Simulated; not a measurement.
# Band gap of HfS2 (layers cut from the bulk crystal) from density functionals to GW

Aim: the gap of HfS2 (layers cut from the bulk crystal) at several levels of theory on one structure, with the time that each takes.

Program: an electronic-structure code. Level of theory: density functionals, hybrids and G0W0, plane waves, PAW. Results are calculated unless marked as measured.

This is a report of a sequence of runs, with most program output left out.

### Step 1. The starting structure

The cell holds 6 atoms: 4 S and 2 Hf. Cell: a = 3.616 Å, b = 3.616 Å, c = 40.600 Å, α = 90.0°, β = 90.0°, γ = 120.0°. It derives from HfS2. Regions: layer 1, 3 atoms (2 S and 1 Hf); layer 2, 3 atoms (2 S and 1 Hf). Vacuum lies along c.

As a file:

```cif
data_structure
_symmetry_space_group_name_H-M 'P 1'
_symmetry_Int_Tables_number 1
_cell_length_a 3.6161
_cell_length_b 3.6161
_cell_length_c 40.6000
_cell_angle_alpha 90.000
_cell_angle_beta 90.000
_cell_angle_gamma 120.000
_cell_volume 459.75
loop_
_atom_site_label
_atom_site_type_symbol
_atom_site_fract_x
_atom_site_fract_y
_atom_site_fract_z
_atom_site_occupancy
S1 S 0.33333 0.66667 0.39289 1
Hf2 Hf 0.00000 0.00000 0.42874 1
S3 S 0.66667 0.33333 0.46452 1
S4 S 0.33333 0.66667 0.53548 1
Hf5 Hf 0.00000 0.00000 0.57126 1
S6 S 0.66667 0.33333 0.60711 1
```

The structure was relaxed with PBE-D3(BJ). At the settings of the band run the largest force is still 0.08 eV/Å. The runs that relaxed it are not among those shown. Spin-orbit coupling is left out unless a step names it. The Coulomb interaction is cut off across the vacuum.

The logs state that the PAW files were generated under PBE.

### Step 2. PBE on the 6×6×1 mesh

Levels along a band path and on the mesh show where this functional puts the band edges.

This step: DFT, PBE, plane waves, PAW; PAW set soft_1.

Contents of input.yaml:

```yaml
crystal:
  lattice:
    - [3.6160526248, 0.0, 0.0]
    - [-1.8080263124, 3.1315934345, 0.0]
    - [0.0, 0.0, 40.6]
  atoms:
    - { symbol: S, position: [0.3333333333, 0.6666666667, 0.3928857554] }
    - { symbol: Hf, position: [0.0, 0.0, 0.4287355543] }
    - { symbol: S, position: [0.6666666667, 0.3333333333, 0.4645152902] }
    - { symbol: S, position: [0.3333333333, 0.6666666667, 0.5354847098] }
    - { symbol: Hf, position: [0.0, 0.0, 0.5712644457] }
    - { symbol: S, position: [0.6666666667, 0.3333333333, 0.6071142446] }
  periodic: [true, true, false]
kpoints:
  mp_grid: { grid: [6, 6, 1] }
  band_path:
    path:
      - [0, 0, 0]
      - [0.5, 0, 0]
      - [0.3333333333333, 0.3333333333333, 0]
      - [0, 0, 0]
    npoints: 10
hamiltonian:
  xc: pbe
  pseudopotentials: { kind: paw, paw: { folder: soft_1 } }
scf:
  occupations: { method: fermi_dirac, width: 0.02 }
  n_extra_bands: 6
output:
  eigenvalues: true
  forces: true
  stress: true
  write_density: true
  write_potential: true
  elf: true
  volumetric_format: npy
```

Started as:

```console
dft run input.yaml --threads 4 --pin off --max-ram 17510MiB --backend cpu --events-out ev --progress --plain --runs-dir out
```

Wall time 6.3 s (4 threads of Arm Neoverse V2, shared host); peak memory 0.91 GiB; 24 s of CPU time.

This step gave:

| Quantity | Value |
| --- | --- |
| filled bands | 38 |
| gap | 1.136 eV |
| valence top at | Γ |
| conduction bottom at | M |
| least direct gap | 2.001 eV |
| cell height | 40.6 Å |
| thickness between outer atoms | 8.698 Å |
| ionisation potential (top face) | 6.319 eV |
| electron affinity (top face) | 5.183 eV |

Over mesh and path the gap is 1.136 eV, from k = Γ to k = (0.500, 0.000, 0.000). The least direct gap found is 2.001 eV, at k = (0.250, 0.000, 0.000).

### Step 3. PBE+SOC on the 6×6×1 mesh

This run has two-component orbitals with spin-orbit coupling.

This step: DFT, PBE with spin-orbit coupling, plane waves, PAW; PAW set soft_1.

input.yaml: that of step 2 with these lines changed.

```diff
@@ -17,13 +17,16 @@
     path:
-      - [0, 0, 0]
-      - [0.5, 0, 0]
-      - [0.3333333333333, 0.3333333333333, 0]
-      - [0, 0, 0]
-    npoints: 10
+      - [0.0, 0.0, 0.0]
+      - [0.5, 0.0, 0.0]
+      - [0.3333333333, 0.3333333333, 0.0]
+      - [0.25, 0.0, 0.0]
+    npoints: 1
 hamiltonian:
   xc: pbe
-  pseudopotentials: { kind: paw, paw: { folder: soft_1 } }
+  pseudopotentials: { kind: paw_fr, paw: { folder: soft_1 } }
 scf:
   occupations: { method: fermi_dirac, width: 0.02 }
-  n_extra_bands: 6
+  n_extra_bands: 12
+magnetization:
+  noncollinear: true
+  spin_orbit: true
 output:
@@ -32,5 +35 @@
   stress: true
-  write_density: true
-  write_potential: true
-  elf: true
-  volumetric_format: npy
```

Run time: 31 s. Hardware: 4 threads; peak memory 2.5 GiB.

Numbers from this step:

* gap: 1.074 eV
* valence top at: Γ
* conduction bottom at: M
* least direct gap: 1.927 eV
* cell height: 40.6 Å
* thickness between outer atoms: 8.698 Å
* ionisation potential (top face): 6.251 eV
* electron affinity (top face): 5.177 eV

Over mesh and listed points the gap is 1.074 eV, from k = Γ to k = (0.500, 0.000, 0.000). The least direct gap found is 1.927 eV, at k = Γ. PBE+SOC against PBE: 1.074 − 1.136 = −0.062 eV, with the same mesh, set of files (read in its fully relativistic form for the spin-orbit run) and cutoff, and both edges at the same k points. The spin-orbit run sees mesh and listed points alone, so its gap is an upper bound: the coupling can move an edge off these points, and the change over the zone, its sign included where it is small, is not known.

### Step 4. HSE06 on the 6×6×1 mesh

HSE06 mixes in a quarter of exact exchange at short range.

This step: DFT, HSE06, plane waves, PAW; PAW set soft_1.

input.yaml: that of step 3 with these lines changed.

```diff
@@ -23,13 +23,8 @@
 hamiltonian:
-  xc: pbe
-  pseudopotentials: { kind: paw_fr, paw: { folder: soft_1 } }
+  xc: hse06
+  pseudopotentials: { kind: paw, paw: { folder: soft_1 } }
 scf:
-  occupations: { method: fermi_dirac, width: 0.02 }
-  n_extra_bands: 12
-magnetization:
-  noncollinear: true
-  spin_orbit: true
+  occupations: { method: fixed }
+  n_extra_bands: 6
 output:
   eigenvalues: true
-  forces: true
-  stress: true
```

Elapsed: 2 min, on 4 threads; peak memory 7.3 GiB; 7.6 min of CPU time.

Numbers from this step:

| Item | Value |
| --- | --- |
| gap | 1.969 eV |
| valence top at | Γ |
| conduction bottom at | M |
| least direct gap | 2.932 eV |
| ionisation potential (top face) | 6.965 eV |
| electron affinity (top face) | 4.996 eV |
| exact-exchange fraction | 0.25 |

Over mesh and listed points the gap is 1.969 eV, from k = Γ to k = (0.500, 0.000, 0.000). The least direct gap found is 2.932 eV, at k = (0.250, 0.000, 0.000). HSE06 against PBE: 1.969 − 1.136 = +0.833 eV, with the same mesh, files and cutoff, and both edges at the same k points.

### Step 5. G0W0@PBE, 6×6×1 mesh, 369 empty bands, screening to 50 eV, PAW set soft_1 files

G0W0 replaces the xc potential by a self-energy built once from the orbitals of the start. Levels are corrected in the window of bands that the input names, at points of the mesh.

This step: G0W0 on PBE, plane waves, PAW; PAW set soft_1.

input.yaml: that of step 4 with these lines changed.

```diff
@@ -15,11 +15,4 @@
   mp_grid: { grid: [6, 6, 1] }
-  band_path:
-    path:
-      - [0.0, 0.0, 0.0]
-      - [0.5, 0.0, 0.0]
-      - [0.3333333333, 0.3333333333, 0.0]
-      - [0.25, 0.0, 0.0]
-    npoints: 1
 hamiltonian:
-  xc: hse06
+  xc: pbe
   pseudopotentials: { kind: paw, paw: { folder: soft_1 } }
@@ -27,4 +20,8 @@
   occupations: { method: fixed }
-  n_extra_bands: 6
-output:
-  eigenvalues: true
+  convergence: { dr2_threshold: 1.0e-10 }
+gw:
+  n_empty_bands: 369
+  ecut_chi: 50.0
+  qp_bands: [v2, c2]
+  qp_kpoints: band_edges
+  screening: { model: contour_deformation }
```

Wall time 2.3 min (4 threads); peak memory 2.9 GiB.

Numbers from this step:

- bands summed: 407
- plane waves in the screening matrix: 359
- G0W0 gap over the corrected points: 2.046 eV
- k of the valence top: 0, 0, 0
- k of the conduction bottom: 0, -0.5, 0
- starting gap on the mesh: 1.136 eV
- Z at the valence top: 0.7405
- Z at the conduction bottom: 0.7489
- least direct G0W0 gap over the corrected points: 3.057 eV

Over 4 of 7 irreducible mesh points the G0W0 gap is 2.046 eV, from k = Γ to k = (0.000, -0.500, 0.000). The PBE gap of this run on the mesh is 1.136 eV. The two states that bound the G0W0 gap lie that far apart at the start, so the correction of the gap is 2.046 − 1.136 = +0.910 eV.

### Step 6. Gap and time by level

Each gap is the least one over the points named; times are wall times on shared hosts, not benchmarks. A G0W0 time includes the run's own self-consistent start. Runs with listed points see these and the mesh alone, so an edge that moves elsewhere is missed. Rows marked * are further runs, not shown as steps, whose inputs differ from the G0W0 step on the same start in the columns given; solver thresholds can differ too. Symmetry makes (0.500, 0.000, 0.000) and (0.000, -0.500, 0.000) one point.

```csv
level,mesh,"files, cutoff","bands summed, screening",points,gap (eV),valence top,conduction bottom,least direct gap (eV),time
PBE,6×6×1,"soft_1 PAW, 420 eV",-,mesh and path,1.136,Γ,"(0.500, 0.000, 0.000)",2.001,6.3 s
PBE+SOC,6×6×1,"soft_1 PAW, 420 eV",-,mesh and listed points,1.074,Γ,"(0.500, 0.000, 0.000)",1.927,31 s
HSE06,6×6×1,"soft_1 PAW, 420 eV",-,mesh and listed points,1.969,Γ,"(0.500, 0.000, 0.000)",2.932,2 min
G0W0@PBE*,6×6×1,"soft_1 PAW, 420 eV","192, 28 eV",4 of 7 irreducible mesh points,2.032,Γ,"(0.000, -0.500, 0.000)",3.078,46 s
G0W0@PBE,6×6×1,"soft_1 PAW, 420 eV","407, 50 eV",4 of 7 irreducible mesh points,2.046,Γ,"(0.000, -0.500, 0.000)",3.057,2.3 min
```

### Step 7. Results

| Property | Result |
| --- | --- |
| PBE, over mesh and path | 1.136 eV |
| PBE+SOC, over mesh and listed points | 1.074 eV |
| HSE06, over mesh and listed points | 1.969 eV |
| G0W0@PBE (407 bands, 6×6×1), over 4 of 7 irreducible mesh points | 2.046 eV |
| known limits | finite bands, screening cutoff and k mesh; no spin-orbit coupling in G0W0; screening cutoff under 40 eV in some runs |

The rows run from 1.074 eV (PBE+SOC) to 2.046 eV (G0W0@PBE (407 bands, 6×6×1)). They differ in bands and screening cutoff of G0W0 and the points over which the gap was sought as well as in level, so only pairs that share these are like for like. PBE+SOC against PBE: 1.074 − 1.136 = −0.062 eV, with the same mesh, set of files (read in its fully relativistic form for the spin-orbit run) and cutoff, and both edges at the same k points. The spin-orbit run sees mesh and listed points alone, so its gap is an upper bound: the coupling can move an edge off these points, and the change over the zone, its sign included where it is small, is not known. HSE06 against PBE: 1.969 − 1.136 = +0.833 eV, with the same mesh, files and cutoff, and both edges at the same k points. G0W0@PBE (407 bands, 6×6×1) moves the gap of its own start on the mesh by 2.046 − 1.136 = +0.910 eV, between the same two levels. Both edges that PBE shows over mesh and path lie at k points where levels were corrected. Levels at other points were not corrected, so a lower G0W0 gap elsewhere in the zone is not ruled out. What spin-orbit coupling does to the G0W0 levels was not computed, so no sum with the G0W0 gap is formed. For G0W0@PBE: from 192 bands and 28 eV to 407 bands and 50 eV the gap moves by 2.046 − 2.032 = +0.014 eV; bands and screening cutoff rise together, so their parts are not told apart. Two runs can't test a law of convergence, so the limit is not known. The G0W0 runs are scalar-relativistic. No pair of G0W0 runs that differ in the mesh alone is shown (6×6×1 is a supercell whose nearest images lie 22 Å apart), so the error from the mesh is not known here. G0W0 is shown with one set of atomic data (soft_1 PAW), so the error from the files is not known here. A screening cutoff under 40 eV is crude: G0W0@PBE with 192 bands at 28 eV.

[Paths, hosts, dates, memory and timing lines, banners, echoed tables and standing remarks are left out of the program output.]

[Logs are printed without paths, hosts, clocks, repeated set-up lines and the standing remarks that a program may print on its own settings, such as how far it seeks lower states.]

[Runs of the session that timed out or met a known fault of the program may be left out.]

[Cells called generated may have been cut or substituted from an entry of the Crystallography Open Database or the Materials Project.]

[Hosts, paths, dates, database ids (printed as entryN), source tags and the programs' standing remarks are cut or masked in the printed files.]
